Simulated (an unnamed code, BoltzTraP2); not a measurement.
# BAs: band edges, effective masses and transport

Wanted: the gap, valleys, effective masses and constant-relaxation-time transport of BAs.

Method: DFT LDA, scalar-relativistic, plane waves, PAW, in the unnamed code.

Experimental background.

For BAs, zinc blende (single crystal grown by chemical vapor transport, 300 K), “Basic Physical Properties of Cubic Boron Arsenide” (2019, arxiv:1911.11281) gives, by UV-visible absorption: band gap (indirect optical gap from absorption edge) 1.82 eV [room-temperature optical absorption edge, not a zero-temperature fundamental gap].

## Step 1: The structure

Symmetry: F-43m, No. 216, cubic system. The conventional cell has a = 4.777 Å, b = 4.777 Å, c = 4.777 Å, α = 90.00°, β = 90.00°, γ = 90.00°. B has 4 As at 2.07 Å nearest. Nearest to As lie 4 B at 2.07 Å. Farther neighbours are not listed.

As a file:

```cif
data_structure
_symmetry_space_group_name_H-M 'F-43m'
_symmetry_Int_Tables_number 216
_cell_length_a 4.7770
_cell_length_b 4.7770
_cell_length_c 4.7770
_cell_angle_alpha 90.000
_cell_angle_beta 90.000
_cell_angle_gamma 90.000
_cell_volume 109.01
loop_
_atom_site_label
_atom_site_type_symbol
_atom_site_symmetry_multiplicity
_atom_site_Wyckoff_symbol
_atom_site_fract_x
_atom_site_fract_y
_atom_site_fract_z
_atom_site_occupancy
B1 B 4 a 0.00000 0.00000 0.00000 1
As1 As 4 c 0.25000 0.25000 0.25000 1
```

## Step 2: A first look on a coarse mesh

A cheap first run: it tells metal from semiconductor and sets the mesh and the occupations of what follows.

Input file input.yaml:

```yaml
crystal:
  lattice:
    - [0.0, 2.3885, 2.3885]
    - [2.3885, 0.0, 2.3885]
    - [2.3885, 2.3885, 0.0]
  atoms:
    - { symbol: B, position: [0.0, 0.0, 0.0] }
    - { symbol: As, position: [0.75, 0.75, 0.75] }
kpoints:
  mp_grid: { grid: [6, 6, 6] }
hamiltonian:
  xc: lda
scf:
  occupations: { method: gaussian, width: 0.05 }
output:
  forces: true
  stress: true
  eigenvalues: true
```

Launch:

```console
$ dft run input.yaml --threads 4 --pin off --max-ram 9216MiB --backend cpu --events-out ev --progress --plain --runs-dir out
```

Numbers of over 12 decimals in the logs are rounded to 6 here.

Output:

```text
Engine: dft, aarch64-unknown-linux-gnu
Pseudopotentials: kind: paw
Pseudopotential: B, paw, valence charge 3, recommended cutoff 420 eV (normal), B.paw
Pseudopotential: As, paw, valence charge 15, recommended cutoff 420 eV (normal), As.paw
Functional definition: SPW92
  exchange = slater_x
  correlation = pw_c
Crystal: 2 atoms, lattice volume = 27.252 Å³
Basis set: ecut = 420 eV, 531 PW (Γ)
Bands: 13, of which v1, the nominal top of the filled ones, is band 9 counted from 1 (8 counted from 0)
Symmetry: 24 space group operations
Space group: F-43m (ITA 216), of the structure as read, at distance tolerance 3.0e-5 Å
k-points: 16 of 216 (time reversal used)
Non-local potential: B, projectors of the file, l = 0: 2, l = 1: 2, l = 2: 1
Non-local potential: As, projectors of the file, l = 0: 2, l = 1: 2, l = 2: 3, l = 3: 1
PAW form: soft (Blöchl's): semilocal exchange-correlation on the pseudo side does not see the compensation charge
PAW frozen core: B, regenerated for the run's functional, and the local potential with it (the file was generated under x = pbe(κ = 0.804, μ = 0.219515), c = pbe(β = 0.066725))
PAW frozen core: As, regenerated for the run's functional, and the local potential with it (the file was generated under x = pbe(κ = 0.804, μ = 0.219515), c = pbe(β = 0.066725))
PAW one-centre angular grid: B, 110 points (default); XC on 64 Gauss nodes
PAW one-centre angular grid: As, 590 points (default); XC on 64 Gauss nodes
Initial density: superposition of atomic densities (neutral atoms: chi_scale 0, normalization atom), corrected by the library's trained network
Initial wavefunctions: pseudopotential atomic-orbital guess
Functional: x = slater, c = lda
SCF iter   1: F=—  HF=-4923.505003 eV  |F-HF|=—  |Δ(HF+E_count)|=         —  Δρ=7.06e-3  dr2=1.36e-2  ethr=1.77e-3  ⟨swp⟩=5.7  Hψ=1183  notcnv=0
preconditioner: auto → none  [insulator: Δε(μ)=1.226 eV  Ē_g=12.353 eV  σ=0.050 eV  W_gap=1.00  n_scr=8 (ndim 8)  ℏωp=20.1 eV  f_vac=0.001  D(μ)=0.00/eV (n_scr^D=0)  ε∞_Penn≈3.7]
SCF iter   2: F=—  HF=-4923.500691 eV  |F-HF|=—  |Δ(HF+E_count)|=   4.31e-3  Δρ=2.13e-3  dr2=7.51e-4  ethr=7.58e-5  ⟨swp⟩=2.0  Hψ=414  notcnv=0
SCF iter   3: F=—  HF=-4923.500345 eV  |F-HF|=—  |Δ(HF+E_count)|=   3.46e-4  Δρ=1.03e-3  dr2=1.23e-4  ethr=4.17e-6  ⟨swp⟩=2.0  Hψ=350  notcnv=0
SCF iter   4: F=—  HF=-4923.500320 eV  |F-HF|=—  |Δ(HF+E_count)|=   2.53e-5  Δρ=3.61e-4  dr2=1.38e-5  ethr=6.83e-7  ⟨swp⟩=1.0  Hψ=208  notcnv=0
SCF iter   5: F=—  HF=-4923.500317 eV  |F-HF|=—  |Δ(HF+E_count)|=   2.73e-6  Δρ=5.99e-5  dr2=4.02e-7  ethr=7.64e-8  ⟨swp⟩=2.0  Hψ=342  notcnv=0
SCF iter   6: F=-4923.500317 eV  HF=-4923.500317 eV  |F-HF|=2.96e-10  |Δ(HF+E_count)|=   1.27e-8  Δρ=4.95e-6  dr2=2.27e-9  ethr=5.56e-10  ⟨swp⟩=4.8  Hψ=796  notcnv=0
SCF 1 converged in 6 iterations: F = -4923.500317 eV  dr2 = 2.27e-9
  greatest PAW one-centre occupation: 0.999 electrons in one spin orbital (limit 2), on the As atom at site 1 (counted from 0), in its partial waves of l = 2
SCF converged after 6 iterations
Free energy (F): -4923.500317 eV
Harris-Foulkes:  -4923.500317 eV  (|F-HF|=2.96e-10)
Internal energy: -4923.500317 eV  (E = F + TS)
E sigma→0 (E₀):  -4923.500317 eV
Fermi energy:    11.459890 eV
--- Per-component energies (eV) ---
  E_band       = -216.122051
  E_kinetic    = 152.713924
  E_local      = -1703.193197  (includes V_loc(G=0)·N_el)
  E_nonlocal   = -652.022220
  E_hartree    = 941.560418
  E_xc         = -111.066757
  E_vxc        = -117.903471  (∫ρ·V_xc dr)
  E_paw        = -1827.838559  (= ΣΔE_a)
  E_vpaw       = 221.161844  (= ΣTr[D̂ρ^β])
  E_aug_tail   = 0.000008  (compensation charges beyond the density's cutoff)
  E_ewald      = -1725.774997
  E_core_change = 2.121064  (= ΣΔE_core)
  E_smearing   = -0.000000  (= −TS)
  E_closure    = 0.000000  (closes the sum)
  Σ components = -4923.500317   (vs F -4923.500317, Δ=0.00e0)
--- Forces (eV/Å), atoms counted from 1 ---
  atom   1  B     -0.00000000     0.00000000     0.00000000
  atom   2  As    -0.00000000     0.00000000     0.00000000
  max |Σ_I F_I| component: 5.93e-16 eV/Å
--- Stress (GPa, compression-positive) ---
       -3.895580       0.000000      -0.000000
        0.000000      -3.895580       0.000000
       -0.000000       0.000000      -3.895580
  P = ⅓ Tr σ = -3.8956 GPa (-38.956 kbar)
--- Band table (eV; the first three rows and the last of 16) ---
  k-point 0: bands = [... 5 lower, -4.5470, 10.8467, 10.8467, 10.8467, 14.0971, 14.0971, 14.0971, 15.4934]
  k-point 1: bands = [... 5 lower, -4.0959, 7.8988, 10.1668, 10.1668, 14.1066, 14.9811, 14.9811, 17.4417]
  k-point 2: bands = [... 5 lower, -2.8369, 4.1309, 9.3357, 9.3357, 13.6827, 15.6504, 15.6504, 19.4008]
  k-point 15: bands = [... 5 lower, -0.3135, 2.7696, 5.6916, 5.8847, 14.6011, 14.7455, 19.4649, 19.6312]
```

The job ended after 0.9 s (4 threads of Arm Neoverse V1, shared host; peak memory 0.26 GiB; 1.4 s of CPU time).

A gap read on the k-mesh alone can miss the band edges.

Numbers from this step:

```
free energy                         : -4923.5003 eV
pressure                            : -3.896 GPa
energy per atom                     : -2461.7502 eV
volume per atom                     : 13.63 Å³
VBM k                               : 0, 0, 0
CBM k                               : 0, 0.3333, 0.3333
gap on the ground-state mesh        : 1.228 eV
direct gap on the ground-state mesh : 3.250 eV
```

The cell starts stretched (-3.9 GPa), and the mesh shows a gap of 1.23 eV.

## Step 3: Run at the given cell

The cell keeps its given size, so that the results do not carry the functional's error in volume. Symmetry or small forces leave the ions in place.

input.yaml, the sections that differ from step 2:

```yaml
kpoints:
  mp_grid: { grid: [10, 10, 10] }
scf:
  occupations: { method: gaussian, width: 0.02 }
output:
  forces: true
  stress: true
  eigenvalues: true
  populations: true
# crystal, hamiltonian: as in step 2
```

Output:

```text
[...]
Crystal: 2 atoms, lattice volume = 27.252 Å³
Basis set: ecut = 420 eV, 531 PW (Γ)
Bands: 13, of which v1, the nominal top of the filled ones, is band 9 counted from 1 (8 counted from 0)
Symmetry: 24 space group operations
[...]
k-points: 47 of 1000 (time reversal used)
[...]
SCF iter   1: F=—  HF=-4923.523861 eV  |F-HF|=—  |Δ(HF+E_count)|=         —  Δρ=7.15e-3  dr2=1.40e-2  ethr=1.77e-3  ⟨swp⟩=6.0  Hψ=3360  notcnv=0
[...]
SCF iter   6: F=-4923.519197 eV  HF=-4923.519197 eV  |F-HF|=8.46e-11  |Δ(HF+E_count)|=   1.45e-8  Δρ=4.74e-6  dr2=2.15e-9  ethr=5.56e-10  ⟨swp⟩=4.1  Hψ=1931  notcnv=0
SCF 1 converged in 6 iterations: F = -4923.519197 eV  dr2 = 2.15e-9
[...]
SCF converged after 6 iterations
Free energy (F): -4923.519197 eV
[...]
Internal energy: -4923.519197 eV  (E = F + TS)
E sigma→0 (E₀):  -4923.519197 eV
Fermi energy:    11.405163 eV
[...]
--- Stress (GPa, compression-positive) ---
       -3.927545      -0.000000      -0.000000
       -0.000000      -3.927545       0.000000
       -0.000000       0.000000      -3.927545
  P = ⅓ Tr σ = -3.9275 GPa (-39.275 kbar)
--- Band table (eV; the first three rows and the last of 47) ---
  k-point 0: bands = [... 5 lower, -4.5508, 10.8406, 10.8406, 10.8406, 14.0938, 14.0938, 14.0938, 15.4874]
  k-point 1: bands = [... 5 lower, -4.3873, 9.4512, 10.5398, 10.5398, 14.2244, 14.4895, 14.4895, 16.3644]
  k-point 2: bands = [... 5 lower, -3.9050, 7.0942, 9.9673, 9.9673, 14.0121, 15.2045, 15.2045, 17.9550]
  k-point 46: bands = [... 5 lower, -0.2925, 2.8551, 5.4769, 5.7304, 15.3352, 15.6152, 18.6440, 18.6775]
--- Löwdin populations: 2 sites ---
  site symbol       q [e]
     0      B      3.5644
     1     As     14.3988
  spilling = 0.002042 (of n_electrons = 18.000000)
```

Elapsed: 0.74 s, on 4 threads; peak memory 0.3 GiB.

Numbers from this step:

```yaml
free_energy: -4923.5192 eV
pressure: -3.928 GPa
energy_per_atom: -2461.7596 eV
cbm_k: 0, 0.4, 0.4
gap_on_the_ground_state_mesh: 1.129 eV
direct_gap_on_the_ground_state_mesh: 3.253 eV
```

Between step 2 and this run (k-mesh 10×10×10 and smearing width 0.02 eV) the value for the gap on the ground-state mesh moves from 1.23 eV to 1.13 eV.

## Step 4: Band mesh and path

Transport needs the bands over the whole zone. They are solved at fixed density on 24×24×24 points, with empty bands.

input.yaml, the sections that differ from step 3:

```yaml
kpoints:
  mp_grid: { grid: [10, 10, 10] }
  band_path:
    path:
      - [[0.0, 0.0, 0.0], [-0.5, -0.5, 0.0], [-0.375, -0.375, 0.25]]
      - [[-0.375, 0.0, 0.375], [0.0, 0.0, 0.0], [0.0, 0.0, 0.5], [-0.5, -0.25, 0.25], [-0.5, -0.5, 0.0]]
    npoints: 8
scf:
  occupations: { method: gaussian, width: 0.01 }
  n_extra_bands: 8
output:
  eigenvalues: true
  boltztrap: { nscf_kmesh: [24, 24, 24] }
checkpoint:
  read: start.run
  write: ck
  compress: false
  write_wavefunctions: false
  write_every: 100000
# crystal, hamiltonian: as in step 3
```

Output:

```text
[...]
Crystal: 2 atoms, lattice volume = 27.252 Å³
Basis set: ecut = 420 eV, 531 PW (Γ)
Bands: 17, of which v1, the nominal top of the filled ones, is band 9 counted from 1 (8 counted from 0)
Symmetry: 24 space group operations
[...]
k-points: 47 of 1000 (time reversal used)
[...]
Stability of the state it starts from, as read at its close in the unpolarized treatment: not read negative (Ritz values of 1 − χ₀K, real part plus size of imaginary part, from 1.0 to 2.1, by its mixing steps under the symmetry group of the SCF that read it)
[...]
iter 1 solved again at ethr=1.51e-7 eV; its pass at ethr=3.10e-3 eV (dr2=2.72e-5 eV) is discarded
SCF iter   1: F=—  HF=-4923.519197 eV  |F-HF|=—  |Δ(HF+E_count)|=         —  Δρ=4.67e-6  dr2=2.10e-9  ethr=1.51e-7  ⟨swp⟩=3.1  Hψ=6376  notcnv=0
eigensolver tolerance schedule: the retry pair's looser diagonalisation over-reported the residual by 12971.10 of it (diagonalisation noise at 1.73 of the residual, at the tolerance the schedule requests for it); recorded, not acted on — ethr = c·dr2/N_el stays at c = 1.0e-1
[...]
SCF iter   2: F=-4923.519197 eV  HF=-4923.519197 eV  |F-HF|=1.29e-10  |Δ(HF+E_count)|=   2.02e-8  Δρ=2.43e-6  dr2=6.02e-10  ethr=1.17e-11  ⟨swp⟩=3.6  Hψ=2132  notcnv=0
SCF 1 converged in 2 iterations: F = -4923.519197 eV  dr2 = 6.02e-10
[...]
NSCF: frozen V_eff on 50 k-points
[...]
SCF converged after 2 iterations
Free energy (F): -4923.519197 eV
[...]
Internal energy: -4923.519197 eV  (E = F + TS)
E sigma→0 (E₀):  -4923.519197 eV
Fermi energy:    11.405250 eV
[...]
--- Band table (eV; the first three rows and the last of 47) ---
  k-point 0: bands = [... 5 lower, -4.5508, 10.8406, 10.8406, 10.8406, 14.0938, 14.0938, 14.0938, 15.4874, ... 4 higher]
  k-point 1: bands = [... 5 lower, -4.3873, 9.4512, 10.5398, 10.5398, 14.2244, 14.4895, 14.4895, 16.3644, ... 4 higher]
  k-point 2: bands = [... 5 lower, -3.9050, 7.0942, 9.9673, 9.9673, 14.0121, 15.2045, 15.2045, 17.9550, ... 4 higher]
  k-point 46: bands = [... 5 lower, -0.2925, 2.8551, 5.4768, 5.7304, 15.3352, 15.6152, 18.6440, 18.6775, ... 4 higher]
```

Wall time 3.5 s (4 threads); peak memory 0.34 GiB.

The electronic bands at the labelled points (eV, zero at the Fermi level of the run; v1 is the highest filled band, c1 the lowest empty one):

```csv
point,v3,v2,v1,c1,c2,c3,c4
Γ,-0.56,-0.56,-0.56,2.69,2.69,2.69,4.08
halfway,-4.63,-3.26,-3.26,1.05,3.91,6.78,6.78
X,-8.98,-4.63,-4.63,0.78,0.87,10.69,10.69
halfway,-8.87,-5.47,-4.48,0.98,2.18,10.04,10.12
U,-8.59,-6.53,-4.04,1.43,4.92,8.59,9.10
jump to K,-8.59,-6.53,-4.04,1.43,4.92,8.59,9.10
halfway,-5.67,-4.34,-1.70,3.37,4.31,5.17,6.35
Γ,-0.56,-0.56,-0.56,2.69,2.69,2.69,4.08
halfway,-5.49,-1.71,-1.71,2.47,4.06,4.06,7.24
L,-9.31,-2.38,-2.38,2.11,4.20,4.20,8.15
halfway,-8.79,-5.11,-3.63,3.35,4.17,6.83,8.39
W,-8.49,-6.06,-5.76,4.63,5.29,6.14,6.48
halfway,-8.77,-5.38,-5.26,2.31,2.35,9.07,9.31
X,-8.98,-4.63,-4.63,0.78,0.87,10.69,10.69
```

The electronic bands as a text plot (rows in eV, shown from -8.6 to 4.1 only):

```
    3.8 |+    ++                 ++++ ++   ++       ++ ++   +
    3.3 | +                   ++++++++   ++          ++
    2.8 |+      ++      +   ++       +++++++        +
    2.2 | +            +                    ++++++++         +
    1.7 |  +++    +        +                                  +
    1.2 |     ++   ++ +++++                                    ++
    0.7 |       +++++++                                         +
    0.1 |
   -0.4 |*                           ***
   -0.9 | *                      *****  ***
   -1.5 |                       *    *  *  **
   -2.0 |  **                      **        ***
   -2.5 |    *                **         **     *****
   -3.0 |    ***            **   ****                *
   -3.6 |                  *                        * *
   -4.1 |       ***      **     ***        *         * *
   -4.6 |     **   ******                               *      **
   -5.1 |             *       **                      *  *   **
   -5.7 |              **       *           *          *  ***
   -6.2 |       **       *  **                          ****
   -6.7 |                 **  **             **
   -7.2 |         *
   -7.8 |                   **
   -8.3 |          **      *                   *        ****
         Γ           X  U|K            Γ         L        W     X
```

On this path the gap is indirect, 1.15 eV, with the valence top at Γ and the conduction bottom between Γ and X. The least direct gap is 3.25 eV.

## Step 5: Locating the extrema

An extremum need not lie on a mesh point. Small steps around each candidate give slope and curvature, and a Newton step moves towards the true extremum.

input.yaml, the sections that differ from step 4:

```yaml
kpoints:
  mp_grid: { grid: [10, 10, 10] }
output:
  eigenvalues: true
  eigenstates:
    kpoints:
      - [0.0, 0.416666667, 0.416666667]
      - [0.0, 0.434708863, 0.434708863]
      - [0.018042196, 0.416666667, 0.434708863]
      - [0.018042196, 0.434708863, 0.416666667]
      - [0.012757759, 0.429424426, 0.442182185]
      - [-0.012757759, 0.429424426, 0.416666667]
      - [0.012757759, 0.442182185, 0.429424426]
      - [-0.012757759, 0.416666667, 0.429424426]
      - [0.025515518, 0.429424426, 0.429424426]
      - [0.0, 0.403908908, 0.429424426]
      - [0.0, 0.398624471, 0.398624471]
      - [-0.018042196, 0.416666667, 0.398624471]
      - [-0.018042196, 0.398624471, 0.416666667]
      - [-0.012757759, 0.403908908, 0.391151149]
      - [0.012757759, 0.403908908, 0.416666667]
      - [-0.012757759, 0.391151149, 0.403908908]
      - [0.012757759, 0.416666667, 0.403908908]
      - [-0.025515518, 0.403908908, 0.403908908]
      - [0.0, 0.429424426, 0.403908908]
# crystal, hamiltonian, scf, checkpoint: as in step 4
```

Output:

```text
[...]
Crystal: 2 atoms, lattice volume = 27.252 Å³
Basis set: ecut = 420 eV, 531 PW (Γ)
Bands: 17, of which v1, the nominal top of the filled ones, is band 9 counted from 1 (8 counted from 0)
Symmetry: 24 space group operations
[...]
k-points: 47 of 1000 (time reversal used)
[...]
SCF iter   2: F=-4923.519197 eV  HF=-4923.519197 eV  |F-HF|=1.29e-10  |Δ(HF+E_count)|=   2.02e-8  Δρ=2.43e-6  dr2=6.02e-10  ethr=1.17e-11  ⟨swp⟩=3.6  Hψ=2132  notcnv=0
SCF 1 converged in 2 iterations: F = -4923.519197 eV  dr2 = 6.02e-10
[...]
SCF converged after 2 iterations
Free energy (F): -4923.519197 eV
[...]
Internal energy: -4923.519197 eV  (E = F + TS)
E sigma→0 (E₀):  -4923.519197 eV
Fermi energy:    11.405250 eV
[...]
--- Band table (eV; the first three rows and the last of 47) ---
  k-point 0: bands = [... 5 lower, -4.5508, 10.8406, 10.8406, 10.8406, 14.0938, 14.0938, 14.0938, 15.4874, ... 4 higher]
  k-point 1: bands = [... 5 lower, -4.3873, 9.4512, 10.5398, 10.5398, 14.2244, 14.4895, 14.4895, 16.3644, ... 4 higher]
  k-point 2: bands = [... 5 lower, -3.9050, 7.0942, 9.9673, 9.9673, 14.0121, 15.2045, 15.2045, 17.9550, ... 4 higher]
  k-point 46: bands = [... 5 lower, -0.2925, 2.8551, 5.4768, 5.7304, 15.3352, 15.6152, 18.6440, 18.6775, ... 4 higher]
```

It took 0.83 s on 4 threads; peak memory 0.29 GiB; 2.5 s of CPU time.

## Step 6: Search between mesh points

input.yaml, the sections that differ from step 5:

```yaml
output:
  eigenvalues: true
  eigenstates:
    kpoints:
      - [0.0, 0.401184335, 0.401184335]
      - [0.0, 0.4071984, 0.4071984]
      - [0.006014065, 0.401184335, 0.4071984]
      - [0.006014065, 0.4071984, 0.401184335]
      - [0.004252586, 0.405436921, 0.409689508]
      - [-0.004252586, 0.405436921, 0.401184335]
      - [0.004252586, 0.409689508, 0.405436921]
      - [-0.004252586, 0.401184335, 0.405436921]
      - [0.008505173, 0.405436921, 0.405436921]
      - [0.0, 0.396931748, 0.405436921]
      - [0.0, 0.39517027, 0.39517027]
      - [-0.006014065, 0.401184335, 0.39517027]
      - [-0.006014065, 0.39517027, 0.401184335]
      - [-0.004252586, 0.396931748, 0.392679162]
      - [0.004252586, 0.396931748, 0.401184335]
      - [-0.004252586, 0.392679162, 0.396931748]
      - [0.004252586, 0.401184335, 0.396931748]
      - [-0.008505173, 0.396931748, 0.396931748]
      - [0.0, 0.405436921, 0.396931748]
# crystal, kpoints, hamiltonian, scf, checkpoint: as in step 5
```

Output:

```text
[...]
Crystal: 2 atoms, lattice volume = 27.252 Å³
Basis set: ecut = 420 eV, 531 PW (Γ)
Bands: 17, of which v1, the nominal top of the filled ones, is band 9 counted from 1 (8 counted from 0)
Symmetry: 24 space group operations
[...]
k-points: 47 of 1000 (time reversal used)
[...]
--- Band table (eV; the first three rows and the last of 47) ---
  k-point 0: bands = [... 5 lower, -4.5508, 10.8406, 10.8406, 10.8406, 14.0938, 14.0938, 14.0938, 15.4874, ... 4 higher]
  k-point 1: bands = [... 5 lower, -4.3873, 9.4512, 10.5398, 10.5398, 14.2244, 14.4895, 14.4895, 16.3644, ... 4 higher]
  k-point 2: bands = [... 5 lower, -3.9050, 7.0942, 9.9673, 9.9673, 14.0121, 15.2045, 15.2045, 17.9550, ... 4 higher]
  k-point 46: bands = [... 5 lower, -0.2925, 2.8551, 5.4768, 5.7304, 15.3352, 15.6152, 18.6440, 18.6775, ... 4 higher]
[key lines of the parts left out:]
SCF converged after 2 iterations
Free energy (F): -4923.519197 eV
Fermi energy:    11.405250 eV
```

It took 0.84 s on 4 threads; peak memory 0.29 GiB.

[end of part 1 of 2]

[Launcher and loader lines and one remark on files are left out of these logs.]

[Logs are printed without paths, hosts, clocks, repeated set-up lines and the standing remarks that a program may print on its own settings, such as how far it seeks lower states.]

[Hosts, paths, dates, database ids (printed as entryN), source tags and the programs' standing remarks are cut or masked in the printed files.]
